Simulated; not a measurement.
# V_F in MgF2 (P4_2/mnm), charge 0, part 2 of 2

One charge state (0) of a vacancy in MgF2 (P4_2/mnm), run in a cell of 72 host atoms with 1 F taken out.

Plane-wave PAW DFT, PBEsol; relaxation and single points of a defect supercell.

So far: Set-up; Geometry, PBEsol.

### 3. Single point on the relaxed structure

Level of this step: plane-wave PAW DFT, PBEsol; single point of a neutral defect supercell on the structure relaxed with PBEsol; PAW set soft_1.

Defect states can disperse in a cell of this size, so the energy is taken again at a 2×2×2 shifted mesh, on the relaxed structure. This run also reports how far each state near the gap is spread, and the spin density at the nuclei.

The sampling is now a 2×2×2 shifted mesh.

File q0_M1.point/input.yaml:

```yaml
crystal:
  checkpoint: "../q0_M1.relax.run"
  host: checkpoint
basis:
  ecutwfc: 420
  xc_grid: 2
hamiltonian:
  xc: pbesol
  pseudopotentials: { kind: paw, paw: { folder: soft_1 }, xc_functional: pbe }
kpoints:
  mp_grid: { grid: [2, 2, 2], shift: [0.5, 0.5, 0.5] }
magnetization:
  spin_polarized: true
  initial_magnetization: 1
  spin_locking: { lock_magnetization: hard }
scf:
  occupations: { method: fermi_dirac, width: 0.01 }
  max_iter: 80
output:
  forces: true
  eigenvalues: true
  charged_corrections:
    epsilon: [2.03, 2.03, 2.06]
    static_epsilon: [5.73, 5.73, 4.84]
    defect_position: [0.401731, 0.598269, 0.5]
  eigenstates: { localisation: true }
  populations: true
  efg: {}
checkpoint:
  read: "../q0_M1.relax.run"
  write: "../q0_M1.point.run"
  compress: false
  write_wavefunctions: false
  write_every: 100000
```

On the command line:

```sh
$ dft run input.yaml --threads 4 --pin off --max-ram 7536MiB --backend cpu --events-out ev --progress --plain --runs-dir out
```

Numbers of over 12 decimals in the logs are rounded to 6 here.

The log of the run:

```text
[...]
crystal.checkpoint: the structure is that of <dir>, a `relax` run, at its step 4: its result, under pbesol at a charge of 0 e; 71 atoms read, 0 with a starting moment; crystal.structure_sha256 for this input is
[...]
Crystal: 71 atoms, lattice volume = 827.437 Å³
Basis set: ecut = 420 eV, 16167 PW (Γ), exchange–correlation on 128×128×128 points (8 copies of the dense FFT grid, shifted against one another)
Bands: 356, of which v1, the nominal top of the filled ones, is band 285 counted from 1 (284 counted from 0)
Symmetry: 1 space group operations
[...]
k-points: 4 of 8 (time reversal used)
[...]
Starting moments: Σ|m| = 1 μB on 71 of 71 sites; this step starts from the density that it was given
[...]
SCF iter   5: F=-83625.924620 eV  HF=-83625.924620 eV  |F-HF|=4.66e-10  |Δ(HF+E_count)|=   3.93e-9  Δρ=2.23e-7 (↑2.06e-7 ↓2.23e-7)  dr2=1.01e-9  dr2_m=3.19e-11  M=1.000 μB ∫|m|=1.012 μB  ethr=1.76e-12  ⟨swp⟩=3.0  Hψ=6168  notcnv=0
SCF 1 converged in 5 iterations: F = -83625.924620 eV  dr2 = 1.01e-9
[...]
SCF converged after 5 iterations
Magnetization: 1.0000 μB (285.0000 up, 284.0000 down)
Absolute magnetization: 1.0097 μB (∫|ρ↑−ρ↓|, with the PAW one-centre terms)
[...]
Per-site moments (μB) at R_I (Å): [(0.000434667, 0.835652), (5.415068104159337e-5, 0.834530), (0.00038672, 0.835652), [... 68 left out ...]
Free energy (F): -83625.924620 eV
[...]
Internal energy: -83625.924620 eV  (E = F + TS)
E sigma→0 (E₀):  -83625.924620 eV
Fermi energy:    7.526069 (↑ 7.967255, ↓ 4.888219) eV
[...]
--- Forces (eV/Å), atoms counted from 1 ---
  atom   1  Mg    -0.00601409    -0.00116839    -0.00073496
  atom   2  Mg    -0.00380062    -0.00655963     0.00374045
  [... 22 atoms left out ...]
  atom  25  Mg     0.00839713    -0.00708045    -0.00021592
  [... 1 atom left out ...]
  atom  27  F      0.00317336     0.00792143    -0.00264043
  atom  28  F     -0.00718319    -0.00259697    -0.00450140
  [... 3 atoms left out ...]
  atom  32  F      0.00421021     0.00493376    -0.00357542
  [... 1 atom left out ...]
  atom  34  F     -0.00897399    -0.00031576    -0.00087058
  [... 12 atoms left out ...]
  atom  47  F      0.01109928    -0.01544465     0.00304803
  [... 13 atoms left out ...]
  atom  61  Mg    -0.01533138     0.01014482     0.00820211
  [... 2 atoms left out ...]
  atom  64  F      0.00862397     0.00327626    -0.00907108
  [... 2 atoms left out ...]
  atom  67  Mg    -0.01139952     0.00912584    -0.00837038
  [... 2 atoms left out ...]
  atom  70  F      0.00329276     0.00056805     0.00641543
  [... 1 atom left out ...]
  max |Σ_I F_I| component: 2.59e-6 eV/Å
--- PAW observables at the nuclei: V_zz in 10²¹ V/m², potentials from the cell's mean, atoms counted from 1 ---
  [... 48 lines on atoms farther from the defect left out ...]
  atom  25  Mg V_zz =    -0.947597   η = 0.5378   by run symmetry: allowed
            electrostatic potential = -1099.237363 V   contact ρ = 7791.015493 e/Å³   contact ρ_s (e/Å³): all electrons +1.156188, valence +1.143456
  [... 2 lines on atoms farther from the defect left out ...]
  atom  27  F  V_zz =    -5.118663   η = 0.3280   by run symmetry: allowed
[...]
atom  28  F  V_zz =    -5.117161   η = 0.3270   by run symmetry: allowed
[...]
atom  32  F  V_zz =    -5.120845   η = 0.3307   by run symmetry: allowed
[...]
atom  34  F  V_zz =    -5.117616   η = 0.3298   by run symmetry: allowed
[...]
atom  47  F  V_zz =    -5.681206   η = 0.4307   by run symmetry: allowed
[...]
atom  61  Mg V_zz =    +1.035149   η = 0.1090   by run symmetry: allowed
[...]
atom  64  F  V_zz =    -5.239305   η = 0.3616   by run symmetry: allowed
[...]
atom  67  Mg V_zz =    +1.024415   η = 0.1031   by run symmetry: allowed
[...]
atom  70  F  V_zz =    -5.237611   η = 0.3601   by run symmetry: allowed
[...]
--- Band table (eV; the first three rows and the last of 8) ---
[...]
[... further k-points left out ...]
--- Löwdin populations: 71 sites ---
  site symbol       q [e]    m [muB]
     0     Mg      8.3449     0.0011
     1     Mg      8.3444     0.0004
  [... 22 atoms left out ...]
    24     Mg      8.5020     0.1893
  [... 1 atom left out ...]
    26      F      7.7773     0.0087
    27      F      7.7773     0.0087
  [... 3 atoms left out ...]
    31      F      7.7773     0.0087
  [... 1 atom left out ...]
    33      F      7.7773     0.0087
  [... 12 atoms left out ...]
    46      F      7.7776     0.0177
  [... 13 atoms left out ...]
    60     Mg      8.4975     0.1830
  [... 2 atoms left out ...]
    63      F      7.7776     0.0086
  [... 2 atoms left out ...]
    66     Mg      8.4984     0.1841
  [... 2 atoms left out ...]
    69      F      7.7777     0.0086
  [... 1 atom left out ...]
  spilling = 0.004843 (of n_electrons = 569.000000)
```

Elapsed: 3 min, on 4 threads of Arm Neoverse V1, shared host; peak memory 5.4 GiB; 12 min of CPU time.

Under PBEsol at a 2×2×2 shifted mesh the largest force component on this structure is 0.02 eV/Å.

From eigenstates.tsv, first k-point; energies on the run's zero. The participation number counts the atoms that a state is spread over, of 71; bands count from 0.

| spin | band | energy (eV) | occupation | participation | largest share on | share |
| --- | --- | --- | --- | --- | --- | --- |
| down | 278 | 1.328 | 1.00 | 29.5 | F65 | 0.08 |
| down | 279 | 1.337 | 1.00 | 32.6 | F17 | 0.05 |
| down | 280 | 1.385 | 1.00 | 28.6 | F6 | 0.07 |
| down | 281 | 1.397 | 1.00 | 34.5 | F69 | 0.05 |
| down | 282 | 1.412 | 1.00 | 34.9 | F45 | 0.05 |
| down | 283 | 1.591 | 1.00 | 45.9 | F6 | 0.03 |
| down | 284 | 8.183 | 0.00 | 16.2 | Mg67 | 0.13 |
| down | 285 | 9.283 | 0.00 | 56.4 | Mg67 | 0.04 |
| down | 286 | 9.986 | 0.00 | 57.5 | Mg25 | 0.03 |
| down | 287 | 10.056 | 0.00 | 56.5 | F22 | 0.03 |
| down | 288 | 10.597 | 0.00 | 49.4 | F6 | 0.04 |
| up | 279 | 1.333 | 1.00 | 31.7 | F17 | 0.06 |
| up | 280 | 1.381 | 1.00 | 28.0 | F6 | 0.07 |
| up | 281 | 1.394 | 1.00 | 33.7 | F69 | 0.05 |
| up | 282 | 1.407 | 1.00 | 34.3 | F45 | 0.05 |
| up | 283 | 1.587 | 1.00 | 45.6 | F6 | 0.03 |
| up | 284 | 6.867 | 1.00 | 8.2 | Mg67 | 0.19 |
| up | 285 | 9.076 | 0.00 | 68.1 | F39 | 0.02 |
| up | 286 | 9.916 | 0.00 | 52.3 | Mg25 | 0.05 |
| up | 287 | 9.971 | 0.00 | 51.6 | F22 | 0.04 |
| up | 288 | 10.486 | 0.00 | 49.5 | F6 | 0.04 |
| up | 289 | 10.906 | 0.00 | 45.2 | Mg61 | 0.06 |

Under PBEsol at the first k-point of a 2×2×2 shifted mesh, the highest filled state is spin up, spread over 8 of 71 atoms, and the lowest empty one, 1.32 eV above it, is spin down, spread over 16 of 71 atoms.

Löwdin populations of the atoms near the centre, and their excess over far atoms of the same element, which can also hold differences between inequivalent host sites (the log counts sites from 0):

| atom | distance from the centre (Å) | electrons | excess |
| --- | --- | --- | --- |
| Mg25 | 2.07 | 8.502 | 0.158 |
| Mg61 | 2.08 | 8.497 | 0.153 |
| Mg67 | 2.08 | 8.498 | 0.154 |
| F47 | 2.60 | 7.778 | 0.002 |
| F27 | 2.86 | 7.777 | 0.002 |
| F32 | 2.87 | 7.777 | 0.002 |
| F28 | 2.87 | 7.777 | 0.002 |
| F34 | 2.87 | 7.777 | 0.002 |

The atoms' spheres hold 0.18 of the 1 μB, none over 0.02 μB.

Contact couplings A = (2/3) μ0 ge μB gN μN ρs / (2S h), for each element's most abundant magnetic isotope:

| atom | isotope | distance from the centre (Å) | contact spin density (e/Å³) | A (MHz) |
| --- | --- | --- | --- | --- |
| F47 | 19F | 2.60 | 0.662 | 412.5 |
| F70 | 19F | 2.87 | 0.344 | 214.3 |
| F9 | 19F | 2.88 | 0.343 | 213.9 |
| F15 | 19F | 2.88 | 0.343 | 213.9 |
| F64 | 19F | 2.87 | 0.343 | 213.7 |
| F27 | 19F | 2.86 | 0.318 | 198.2 |
| F34 | 19F | 2.87 | 0.318 | 198.2 |
| F32 | 19F | 2.87 | 0.318 | 198.0 |
| F28 | 19F | 2.87 | 0.317 | 197.4 |
| F33 | 19F | 3.13 | 0.223 | 139.2 |

From the caveats of place-levels on the PBEsol run of this state at a 2×2×2 shifted mesh, each cut to its opening words:

- charge 0 (1 μB): flagged: stability check not made

### 4. What came out

| Item | Value |
| --- | --- |
| charge | 0 |
| total moment | 1.00 μB, locked in the input |
| energy gained in the first finished relaxation of this state as set up | 0.74 eV, from the randomly displaced start |
| largest displacement from the ideal sites | 0.05 Å |
| atoms nearest to the centre | Mg 2.07, Mg 2.08, Mg 2.08, F 2.60, F 2.86, F 2.87, F 2.87, F 2.87, F 2.87, F 2.87, F 2.88, F 2.88 Å |
| highest filled state at the first k-point | spin up, spread over 8 of 71 atoms |
| lowest empty state at the first k-point | 1.32 eV above it, spin down, spread over 16 of 71 atoms |
| largest contact hyperfine coupling | 412 MHz (19F, F47) |

**Reading.** At charge 0 the cell relaxes by 0.74 eV from its start (a figure that depends in part on that start) in its first finished relaxation; after the last one (PBEsol) atoms stand up to 0.05 Å from the ideal sites; at the first k-point the highest filled state is spread over 8 of 71 atoms and the lowest empty one lies 1.32 eV above it. place-levels (PBEsol) holds charge 0 at 1 μB, and puts (+1/0) at 5.30 eV and (0/−1) at 6.22 eV above the valence top, with a gap of 6.60 eV. The energy fell by 0.743 eV from the randomly displaced start; against the sites as typed, Mg25 ends farthest off, by 0.05 Å, once the mean shift is taken out. Keep in mind: PBEsol makes the gap too small and tends to spread out bound carriers.

[Logs are printed without paths, hosts, clocks, repeated set-up lines and the standing remarks that a program may print on its own settings, such as how far it seeks lower states.]

[Hosts, paths, dates, database ids (printed as entryN), source tags and the programs' standing remarks are cut or masked in the printed files.]

[A defect's name tells the site on which it was built; relaxed atoms can leave that site.]

[For some hosts the program warned that the k-mesh of the response run may be too coarse for force constants and the static dielectric constant; such warnings are not shown here.]
